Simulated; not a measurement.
# Charge state 0 of V_O in Ga2O3 (C2/m)

How does the lattice of Ga2O3 (C2/m) respond to V_O at charge 0, and which states lie at the filling edge? The model is a cell of 200 host atoms with 1 O taken out.

Main program and level: unnamed code; plane-wave PAW DFT, PBEsol; relaxation and single points of a defect supercell.

## Step 1: Set-up

The cell holds 199 atoms: 80 Ga and 119 O. Its edges and angles: a = 15.236 Å, b = 11.621 Å, c = 12.650 Å, α = 103.3°, β = 103.9°, γ = 90.0°. It derives from Ga2O3 (space group C2/m). Nearest the centre at fractional (0.501, 0.372, 0.504): Ga133 at 1.84 Å, Ga94 at 1.84 Å, Ga81 at 1.94 Å, O86 at 2.82 Å, O50 at 2.86 Å, O90 at 2.86 Å, O47 at 2.90 Å, O87 at 2.90 Å.

The host's dielectric constants go in as inputs: (4.10, 4.20, 4.21) for the electrons alone, principal values (10.87, 10.92, 13.83) with the ions, computed on the host (DFPT, PBEsol).

The cell's shortest repeat is 11.6 Å.

## Step 2: Relaxing the atoms, PBEsol

Each atom starts 0.04 Å or so off its site in a random direction. Forces are taken at the zone centre alone.

Input file q0.relax/input.yaml:

```yaml
crystal:
  lattice:
    - [0.0, 3.0472982, 0.0]
    - [-1.38022688, 0.0, 5.64395761]
    - [6.1389791, -1.5236491, 0.00393443]
  atoms:
    - { symbol: Ga, position: [0.341276, 0.68544, 0.682553] }
    - { symbol: Ga, position: [0.658724, 0.31456, 0.317447] }
    - { symbol: Ga, position: [0.909492, 0.204603, 0.818985] }
    - { symbol: Ga, position: [0.090508, 0.795397, 0.181015] }
    - { symbol: O, position: [0.503788, 0.744085, 0.007577] }
    - { symbol: O, position: [0.496212, 0.255915, 0.992423] }
    - { symbol: O, position: [0.826787, 0.437239, 0.653575] }
    - { symbol: O, position: [0.173213, 0.562761, 0.346425] }
    - { symbol: O, position: [0.165274, 0.109527, 0.330548] }
    - { symbol: O, position: [0.834726, 0.890473, 0.669452] }
  supercell: [5, 2, 2]
  defects: [{ vacancy: 94 }]
basis:
  ecutwfc: 420
  xc_grid: 2
hamiltonian:
  xc: pbesol
  pseudopotentials: { kind: paw, paw: { folder: soft_1 }, xc_functional: pbe }
kpoints:
  mp_grid: { grid: [1, 1, 1] }
scf:
  occupations: { method: fixed }
  max_iter: 60
output:
  forces: true
  charged_corrections:
    epsilon: [4.1, 4.2, 4.21]
    static_epsilon: [[11.09, 0.0, -0.77], [0.0, 10.92, 0.0], [-0.77, 0.0, 13.61]]
    defect_position: [0.500758, 0.372043, 0.503789]
relax:
  f_tol: 0.02
  max_steps: 60
  random_displacement: { amplitude: 0.04, seed: 8297 }
checkpoint:
  write: "../q0.relax.run"
  compress: false
  write_wavefunctions: true
  write_every: 100000
```

Started as:

```console
$ dft run input.yaml --threads 32 --pin off --max-ram 84787MiB --backend cuda --events-out ev --progress --plain --runs-dir out --max-vram 78GiB
```

Numbers of over 12 decimals in the logs are rounded to 6 here.

Log:

```text
[... repeated set-up lines and file paths are left out, and long positions are rounded to six places ...]
Engine: dft, aarch64-unknown-linux-gnu
Pseudopotentials: kind: paw
Pseudopotential: Ga, paw, valence charge 13, recommended cutoff 420 eV (normal), soft_1/Ga.paw
Pseudopotential: O, paw, valence charge 6, recommended cutoff 420 eV (normal), soft_1/O.paw
Functional definition: PBEsol
  exchange = pbesol_x
  correlation = pbesol_c
[...]
Crystal: 199 atoms, lattice volume = 2111.995 Å³
Basis set: ecut = 420 eV, 41263 PW (Γ), exchange–correlation on 216×160×180 points (8 copies of the dense FFT grid, shifted against one another)
Bands: 1076, of which v1, the nominal top of the filled ones, is band 877 counted from 1 (876 counted from 0)
Symmetry: 1 space group operations
k-points: 1
Non-local potential: Ga, projectors of the file, l = 0: 2, l = 1: 2, l = 2: 3, l = 3: 1
Non-local potential: O, projectors of the file, l = 0: 2, l = 1: 2, l = 2: 1
PAW form: soft (Blöchl's): semilocal exchange-correlation on the pseudo side does not see the compensation charge
PAW frozen core: Ga, regenerated for the run's functional, and the local potential with it (the file was generated under x = pbe(κ = 0.804, μ = 0.219515), c = pbe(β = 0.066725))
PAW frozen core: O, regenerated for the run's functional, and the local potential with it (the file was generated under x = pbe(κ = 0.804, μ = 0.219515), c = pbe(β = 0.066725))
PAW one-centre angular grid: Ga, 590 points (default); XC on 64 Gauss nodes
PAW one-centre angular grid: O, 110 points (default); XC on 64 Gauss nodes
Initial density: superposition of atomic densities (chi_scale 0.1, normalization cell, long waves kept (reshape's long-wave potential 0.30 eV rms))
Initial wavefunctions: pseudopotential atomic-orbital guess
[...]
Functional: x = pbesol(κ = 0.804, μ = 0.123457), c = pbesol(β = 0.046)
SCF iter   1: F=—  HF=-366316.056208 eV  |Δ(HF+E_count)|=         —  Δρ=1.16e-1  dr2=1.30e2  Hψ=2763
preconditioner: auto → Resta (q_TF=auto, 2.645 Å⁻¹)  ε∞=4.3  [insulator: Δε(μ)=2.253 eV  Ē_g=18.637 eV  n_scr=654 (ndim 8)  ℏωp=33.8 eV  f_vac=0.000  ε∞_Penn≈4.3]
SCF iter   2: F=—  HF=-366283.340017 eV  |Δ(HF+E_count)|=    3.27e1  Δρ=5.22e-2  dr2=2.77e1  Hψ=1932
[...]
SCF iter   9: F=-366271.437698 eV  HF=-366271.437698 eV  |Δ(HF+E_count)|=   1.79e-5  Δρ=2.13e-5  dr2=9.41e-6  Hψ=3712
SCF 1 converged in 9 iterations: F = -366271.437698 eV  dr2 = 9.41e-6
  greatest PAW one-centre occupation: 0.998 electrons in one spin orbital (limit 2), on the Ga atom at site 41 (counted from 0), in its partial waves of l = 2
relax step   1: F+E_penalty+E_count = -366271.43769789 eV  Δ(F+E_penalty+E_count) = +0.000e0 eV  max|allowed force component| = 2.161e0 eV/Å  Δτ_max = 0.0000 Å  (9 SCF iters, dr2 threshold 1.00e-5 eV, accepted)
[... the SCF cycles and remarks between the steps are left out from here to the last step ...]
relax step   2: F+E_penalty+E_count = -366273.50797079 eV  Δ(F+E_penalty+E_count) = -2.070e0 eV  max|allowed force component| = 8.758e-1 eV/Å  Δτ_max = 0.1989 Å  (6 SCF iters, dr2 threshold 1.00e-4 eV, accepted)
relax step   3: F+E_penalty+E_count = -366274.28599851 eV  Δ(F+E_penalty+E_count) = -7.780e-1 eV  max|allowed force component| = 1.087e0 eV/Å  Δτ_max = 0.1458 Å  (7 SCF iters, dr2 threshold 4.79e-5 eV, accepted)
relax step   4: F+E_penalty+E_count = -366274.26614881 eV  Δ(F+E_penalty+E_count) = +1.985e-2 eV  max|allowed force component| = 7.167e-1 eV/Å  Δτ_max = 0.1206 Å  (6 SCF iters, dr2 threshold 1.00e-4 eV, rejected (line search))
relax step   5: F+E_penalty+E_count = -366274.37121358 eV  Δ(F+E_penalty+E_count) = -8.522e-2 eV  max|allowed force component| = 2.685e-1 eV/Å  Δτ_max = 0.0603 Å  (9 SCF iters, accepted)
relax step   6: F+E_penalty+E_count = -366274.38679807 eV  Δ(F+E_penalty+E_count) = -1.558e-2 eV  max|allowed force component| = 4.982e-2 eV/Å  Δτ_max = 0.0293 Å  (6 SCF iters, dr2 threshold 4.51e-6 eV, accepted)
[...]
SCF iter   1: F=—  HF=-366274.380010 eV  |Δ(HF+E_count)|=         —  Δρ=5.21e-4  dr2=2.00e-3  Hψ=2412
[...]
SCF iter   2: F=—  HF=-366274.379461 eV  |Δ(HF+E_count)|=   5.49e-4  Δρ=2.53e-4  dr2=4.60e-4  Hψ=1928
SCF iter   3: F=—  HF=-366274.379387 eV  |Δ(HF+E_count)|=   7.41e-5  Δρ=4.32e-5  dr2=2.94e-5  Hψ=1652
SCF iter   4: F=—  HF=-366274.388281 eV  |Δ(HF+E_count)|=   8.89e-3  Δρ=1.60e-5  dr2=5.59e-6  Hψ=1758
SCF iter   5: F=—  HF=-366274.388281 eV  |Δ(HF+E_count)|=   6.50e-7  Δρ=7.01e-6  dr2=1.03e-6  Hψ=1642
SCF iter   6: F=-366274.388281 eV  HF=-366274.388281 eV  |Δ(HF+E_count)|=   1.05e-8  Δρ=2.07e-6  dr2=9.58e-8  Hψ=3702
SCF 7 converged in 6 iterations: F = -366274.388281 eV  dr2 = 9.58e-8
relax step   7: F+E_penalty+E_count = -366274.38828125 eV  Δ(F+E_penalty+E_count) = -1.483e-3 eV  max|allowed force component| = 1.892e-2 eV/Å  Δτ_max = 0.0045 Å  (6 SCF iters, accepted)
[...]
NSCF: frozen V_eff on 1 k-points
the band table was solved once a step of the walk had ended and its energy, with any forces and stress, was formed, with the checks that follow a solve (4273 applications of the Hamiltonian). They found nothing against the state; [...]
SCF converged after 6 iterations
Free energy (F): -366274.388281 eV
Harris-Foulkes:  -366274.388281 eV  (|F-HF|=4.13e-8)
Internal energy: -366274.388281 eV  (E = F + TS)
E sigma→0 (E₀):  -366274.388281 eV
Fermi energy:    8.408627 eV
--- Per-component energies (eV) ---
  E_band       = -2407.751150
  E_kinetic    = 29019.674447
  E_local      = -140280.247429  (includes V_loc(G=0)·N_el)
  E_nonlocal   = -611.799157
  E_hartree    = 81821.374258
  E_xc         = -13324.392664
  E_vxc        = -15158.269635  (∫ρ·V_xc dr)
  E_paw        = -175601.330091  (= ΣΔE_a)
  E_vpaw       = -39019.941140  (= ΣTr[D̂ρ^β])
  E_aug_tail   = 0.073123  (compensation charges beyond the density's cutoff)
  E_ewald      = -147370.978359
  E_core_change = 73.237591  (= ΣΔE_core)
  E_smearing   = -0.000000  (= −TS)
  E_closure    = -0.000000  (closes the sum)
  Σ components = -366274.388281   (vs F -366274.388281, Δ=0.00e0)
--- Forces (eV/Å), atoms counted from 1 ---
  atom   1  Ga     0.00170347    -0.00412523    -0.00670348
  atom   2  Ga    -0.00496855    -0.00264632     0.00175233
  [... 4 atoms left out ...]
  [... 193 more lines of this table ...]
  max |Σ_I F_I| component: 5.43e-5 eV/Å
--- Band table (eV) ---
  k-point 0: bands = ["-10.9606", "-10.7049", "-10.6655", "-10.6531", "-10.5995", "-10.5439", "-10.4494", "-10.4332", "-10.4257", [... rest cut ...]
--- Relaxed structure (7 steps of the walk, 6 accepted, 0 SCFs on fresh bases) ---
  F+E_penalty+E_count = -366274.38828125 eV   max|allowed force component| = 1.892e-2 eV/Å
  atoms:
    - { symbol: Ga, position: [0.069099, 0.342804, 0.342846] }
    - { symbol: Ga, position: [0.131929, 0.157388, 0.159284] }
    [... 4 atoms left out ...]
  [... 193 more lines of this table ...]
```

It took 13 s on 1 × NVIDIA GB200 with 32 threads of Arm Neoverse V2, shared host; peak memory 2.2 GiB.

The steps of the relaxation:

```csv
step,energy less that of the first step (eV),largest force component (eV/Å)
1,0.0000,2.1613
2,-2.0703,0.8758
3,-2.8483,1.0867
4,-2.8285,0.7167
5,-2.9335,0.2685
6,-2.9491,0.0498
7,-2.9506,0.0189
```

Relaxation step 4 was tried and not accepted.

The atoms that moved most (Å, from the sites as typed, ahead of the random displacement, the mean shift of all atoms taken out):

```csv
atom,dx,dy,dz,length
Ga94,-0.077,0.252,-0.013,0.264
Ga133,-0.069,-0.247,-0.014,0.257
Ga81,-0.154,0.000,-0.031,0.157
O55,0.020,0.122,-0.003,0.124
O134,0.022,-0.121,-0.003,0.123
O86,-0.024,0.001,0.108,0.111
Ga54,-0.020,0.083,-0.009,0.086
Ga173,-0.013,-0.083,-0.011,0.084
```

The largest force component ends at 0.0189 eV/Å, within the tolerance of 0.02 eV/Å. The energy fell by 2.95 eV, counted from the randomly displaced start.

Neighbours of the ideal centre at the end:

```csv
atom,distance (Å)
Ga94,1.592
Ga133,1.601
Ga81,2.100
O86,2.707
O50,2.792
O90,2.792
O87,2.874
O47,2.876
O55,2.924
O134,2.927
```

## Step 3: Single point on the relaxed structure

Input file q0.gamma/input.yaml:

```yaml
crystal:
  checkpoint: "../q0.relax.run"
  host: checkpoint
basis:
  ecutwfc: 420
  xc_grid: 2
hamiltonian:
  xc: pbesol
  pseudopotentials: { kind: paw, paw: { folder: soft_1 }, xc_functional: pbe }
kpoints:
  mp_grid: { grid: [1, 1, 1] }
scf:
  occupations: { method: fixed }
  max_iter: 60
output:
  forces: true
  charged_corrections:
    epsilon: [4.1, 4.2, 4.21]
    static_epsilon: [[11.09, 0.0, -0.77], [0.0, 10.92, 0.0], [-0.77, 0.0, 13.61]]
    defect_position: [0.500758, 0.372043, 0.503789]
  eigenvalues: true
checkpoint:
  read: "../q0.relax.run"
  write: "../q0.gamma.run"
  compress: false
  write_wavefunctions: false
  write_every: 100000
```

Log:

```text
[...]
crystal.checkpoint: the structure is that of <dir>, a `relax` run, at its step 7: its result, under pbesol at a charge of 0 e; 199 atoms read, 0 with a starting moment; crystal.structure_sha256 for this input is
[...]
device memory: the entry about to start is reckoned to put 7.8 GiB on a device that reports 172.2 GiB free (of which the cap on the GPU budget leaves the run 78.0 GiB)
GPU FFT provider: cuFFT
GPU libraries: cuBLAS 13.8.1, cuFFT 12.4.0, cuSOLVER 12.3.2
GPU matrix products: emulated (plane waves: as basis.precision tells), large ones in fixed point in workspaces of 1.00 GiB
Crystal: 199 atoms, lattice volume = 2111.995 Å³
Basis set: ecut = 420 eV, 41263 PW (Γ), exchange–correlation on 216×160×180 points (8 copies of the dense FFT grid, shifted against one another)
Bands: 1076, of which v1, the nominal top of the filled ones, is band 877 counted from 1 (876 counted from 0)
[... 1 set-up line as in the run before ...]
[...]
k-points: 1
[...]
Stability of the state it starts from, as read at its close in the unpolarized treatment: not read negative (Ritz values of 1 − χ₀K, real part plus size of imaginary part, from 1.0 to 1.4, by its mixing steps under no symmetry)
[...]
GPU buffer pool allocated for 777600 grid points (all kernels)
GPU transforms: local potential and band sums: pruned to the plane-wave sphere, on 108×80×90
[...]
SCF iter   1: F=—  HF=-366274.388281 eV  |Δ(HF+E_count)|=         —  Δρ=2.07e-6  dr2=9.58e-8  Hψ=2629
[...]
SCF iter   2: F=-366274.388281 eV  HF=-366274.388281 eV  |Δ(HF+E_count)|=   9.31e-9  Δρ=1.04e-6  dr2=3.30e-8  Hψ=2728
SCF 1 converged in 2 iterations: F = -366274.388281 eV  dr2 = 3.30e-8
[...]
SCF converged after 2 iterations
Free energy (F): -366274.388281 eV
[...]
Internal energy: -366274.388281 eV  (E = F + TS)
E sigma→0 (E₀):  -366274.388281 eV
Fermi energy:    8.408635 eV
[...]
--- Forces (eV/Å), atoms counted from 1 ---
  atom   1  Ga     0.00170408    -0.00413132    -0.00670604
  atom   2  Ga    -0.00497217    -0.00264262     0.00175644
  [... 4 atoms left out ...]
  [... 193 more lines of this table ...]
  max |Σ_I F_I| component: 2.89e-5 eV/Å
--- Band table (eV) ---
[...]
```

Run time: 2.6 s. Hardware: 1 × NVIDIA GB200 with 32 threads; peak memory 1.7 GiB.

## Step 4: Levels and charges at this geometry

The energy is taken again at one point at (¼, ¼, ¼), on the same structure. This run also reports how far each state near the gap is spread.

The sampling is now one point at (¼, ¼, ¼).

q0.quarter/input.yaml, as its differences from q0.gamma/input.yaml of step 3:

```diff
@@ -10,3 +10,3 @@
 kpoints:
-  mp_grid: { grid: [1, 1, 1] }
+  mp_grid: { grid: [1, 1, 1], shift: [0.25, 0.25, 0.25] }
 scf:
@@ -21,5 +21,6 @@
   eigenvalues: true
+  eigenstates: { localisation: true }
 checkpoint:
   read: "../q0.relax.run"
-  write: "../q0.gamma.run"
+  write: "../q0.quarter.run"
   compress: false
```

Log:

```text
[...]
GPU FFT provider: cuFFT
GPU libraries: cuBLAS 13.8.1, cuFFT 12.4.0, cuSOLVER 12.3.2
[...]
Crystal: 199 atoms, lattice volume = 2111.995 Å³
Basis set: ecut = 420 eV, 41263 PW (Γ), exchange–correlation on 216×160×180 points (8 copies of the dense FFT grid, shifted against one another)
Bands: 1076, of which v1, the nominal top of the filled ones, is band 877 counted from 1 (876 counted from 0)
[... 1 set-up line as in the run before ...]
[...]
k-points: 1
[...]
GPU buffer pool allocated for 777600 grid points (all kernels)
[...]
iter 1 solved again at ethr=8.92e-7 eV; its pass at ethr=3.10e-3 eV (dr2=1.57e-2 eV) is discarded
[...]
SCF iter   8: F=-366275.098999 eV  HF=-366275.098999 eV  |Δ(HF+E_count)|=   2.93e-8  Δρ=6.72e-7  dr2=8.06e-9  Hψ=2818
SCF 1 converged in 8 iterations: F = -366275.098999 eV  dr2 = 8.06e-9
[...]
SCF converged after 8 iterations
Free energy (F): -366275.098999 eV
[...]
Internal energy: -366275.098999 eV  (E = F + TS)
E sigma→0 (E₀):  -366275.098999 eV
Fermi energy:    8.570775 eV
[...]
--- Forces (eV/Å), atoms counted from 1 ---
  atom   1  Ga     0.01116209     0.00277982    -0.00326713
  atom   2  Ga    -0.00469675     0.00206414     0.00618752
  [... 4 atoms left out ...]
  [... 193 more lines of this table ...]
  max |Σ_I F_I| component: 1.46e-5 eV/Å
--- Band table (eV) ---
[...]
```

Wall time 4.9 s (1 × NVIDIA GB200 with 32 threads); peak memory 2.2 GiB; 56 s of CPU time.

Under PBEsol at one point at (¼, ¼, ¼) the largest force component on this structure is 0.17 eV/Å, so it isn't at rest in these settings.

From eigenstates.tsv, first k-point; energies on the run's zero. The participation number counts the atoms that a state is spread over, of 199; bands count from 0.

```csv
spin,band,energy (eV),occupation,participation,largest share on,share
both,871,7.772,2.00,27.5,O174,0.08
both,872,7.794,2.00,27.4,O75,0.09
both,873,7.799,2.00,33.8,O145,0.08
both,874,7.808,2.00,24.7,O134,0.13
both,875,7.850,2.00,81.3,O118,0.03
both,876,8.571,2.00,9.7,Ga94,0.20
both,877,10.943,0.00,190.5,Ga81,0.01
both,878,11.400,0.00,168.3,Ga94,0.01
both,879,11.588,0.00,158.1,Ga81,0.02
both,880,11.869,0.00,170.5,Ga81,0.02
both,881,12.230,0.00,35.3,Ga81,0.12
```

Under PBEsol at one point at (¼, ¼, ¼), the highest filled state is spread over 10 of 199 atoms, and the lowest empty one, 2.37 eV above it, is spread over 191 of 199 atoms.

## Step 5: Summary of results

| Property | Result |
| --- | --- |
| charge | 0 |
| total moment | none, the run has no spin polarisation |
| energy gained in the first finished relaxation of this state as set up | 2.95 eV, from the randomly displaced start |
| largest displacement from the ideal sites | 0.26 Å |
| atoms nearest to the centre | Ga 1.59, Ga 1.60, Ga 2.10, O 2.71, O 2.79, O 2.79 Å |
| highest filled state at the first k-point | spread over 10 of 199 atoms |
| lowest empty state at the first k-point | 2.37 eV above it, spread over 191 of 199 atoms |

In words: At charge 0 the cell relaxes by 2.95 eV from its start (a figure that depends in part on that start) in its first finished relaxation; after the last one (PBEsol) atoms stand up to 0.26 Å from the ideal sites; at the first k-point the highest filled state is spread over 10 of 199 atoms and the lowest empty one lies 2.37 eV above it. place-levels (PBEsol) holds charge 0 at 0 μB, and puts (+1/0) at 0.83 eV above the valence top, with a gap of 2.22 eV. The energy fell by 2.951 eV from the randomly displaced start; against the sites as typed, Ga94 ends farthest off, by 0.26 Å, once the mean shift is taken out. Limits: one k-point off the zone centre stands for the whole zone; PBEsol makes the gap too small and tends to spread out bound carriers; force components of up to 0.17 eV/Å remain in a run at the final settings.

[Logs are printed without paths, hosts, clocks, repeated set-up lines and the standing remarks that a program may print on its own settings, such as how far it seeks lower states.]

[Hosts, paths, dates, database ids (printed as entryN), source tags and the programs' standing remarks are cut or masked in the printed files.]

[A defect's name tells the site on which it was built; relaxed atoms can leave that site.]

[For some hosts the program warned that the k-mesh of the response run may be too coarse for force constants and the static dielectric constant; such warnings are not shown here.]
